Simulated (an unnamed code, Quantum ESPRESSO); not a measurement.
# SiC (Moissanite 3C): heat capacity C_V against temperature, fitted and tested on a withheld row

System: SiC (Moissanite 3C), 1 Si and 1 C in the cell, space group F-43m. Cell as run: a = 3.058, b = 3.058, c = 3.058 Å, angles 60.0, 60.0, 60.0°, 2 atoms.

Method: DFT LDA, scalar-relativistic, plane waves, PseudoDojo norm-conserving pseudopotentials (Quantum ESPRESSO 7.5). Settings shared by all rows: cutoff 82 Ry, 12×12×12 k-mesh, fixed occupations, 4×4×4 q-mesh, acoustic sum rule “simple”, DOS mesh 18×18×18. QE PseudoDojo and the unnamed code, PAW differ by 1.1 cm⁻¹ in the root mean square and by 2.0 cm⁻¹ at most, 0.2 % of the highest mode compared (acoustic modes at Γ left out; ph.x's values are those before the sum rule). These are harmonic frequencies at zero temperature: anharmonic shifts and linewidths and thermal expansion are left out.

Harmonic thermodynamic functions per atom, summed over the density of states scaled to three modes an atom; melting is ignored.

Results; the value marked ? is withheld:

```tsv
temperature (K)	heat capacity C_V (J/mol-atom/K)
0	0.00
50	0.24
100	2.18
200	8.16
300	13.40
400	16.97
500	19.26
600	20.74
700	21.73
800	?
900	22.91
1000	23.27
```

Q: Fit the rows given and predict the heat capacity C_V at temperature = 800 K.

**Law.** At high temperature the harmonic heat capacity approaches 3R as C_V = 3R (1 − Θ²/20T²), a straight line in 1/T², with Θ the second-moment Debye temperature. Only rows above 0.85 × 3R are used. In symbols, C_V = c0 + c1 (10⁴/T²), with heat capacity C_V in J/mol-atom/K.

**Fit.** Least squares on 3 rows: the means are 0.0142513 for 10⁴/T² and 22.6367 for the value; the sums about the means are Sxx = 5.9609e-5 and Sxy = -0.00879535. So c1 = Sxy/Sxx = -147.551 and c0 = 22.6367 − c1 × 0.0142513 = 24.7395.

```tsv
temperature (K)	10⁴/T²	computed	fit	computed − fit
700	0.020408	21.73	21.728	0.002
900	0.012346	22.91	22.918	-0.008
1000	0.01	23.27	23.264	0.006
```

The intercept, 24.74, stands against 3R = 24.94 J/(mol K). From the slope, Θ = √(−20 × 10⁴ c1 / c0) = 1090 K. The 1/T⁴ term that the line leaves out flattens the slope, so this Θ is somewhat low.

**Prediction.** At temperature = 800 K, 10⁴/T² = 0.015625, so the law predicts 22.434 J/mol-atom/K. The computed value is 22.42 J/mol-atom/K, 0.014 below the prediction (0.1 % of it). The row lies between fitted rows, so this is an interpolation.

Wall times in the study that this comes from, which may hold more runs than are used here (LDA, SiC, 2 atoms, k-mesh 12×12×12, cutoff 82 Ry), on shared hosts:

| program | run | q-mesh | hardware | wall time |
| --- | --- | --- | --- | --- |
| Quantum ESPRESSO's pw.x | SCF | – | 8 MPI ranks of Intel Xeon at 2.70GHz | 4.9 s |
| Quantum ESPRESSO's ph.x | phonons by linear response | 4×4×4 | 8 MPI ranks of Intel Xeon at 2.70GHz | 17 min |
| Quantum ESPRESSO's matdyn.x | phonon density of states | 4×4×4 | 1 thread of Intel Xeon at 2.70GHz | 14 s |

Each time is that of one step. Some steps read the files of earlier runs, which need not all be listed here.

[Host names and launcher messages were left out of these logs when they were recorded.]

[Logs are printed without paths, hosts, clocks, repeated set-up lines and the standing remarks that a program may print on its own settings, such as how far it seeks lower states.]

[Hosts, paths, dates, database ids (printed as entryN), source tags and the programs' standing remarks are cut or masked in the printed files.]
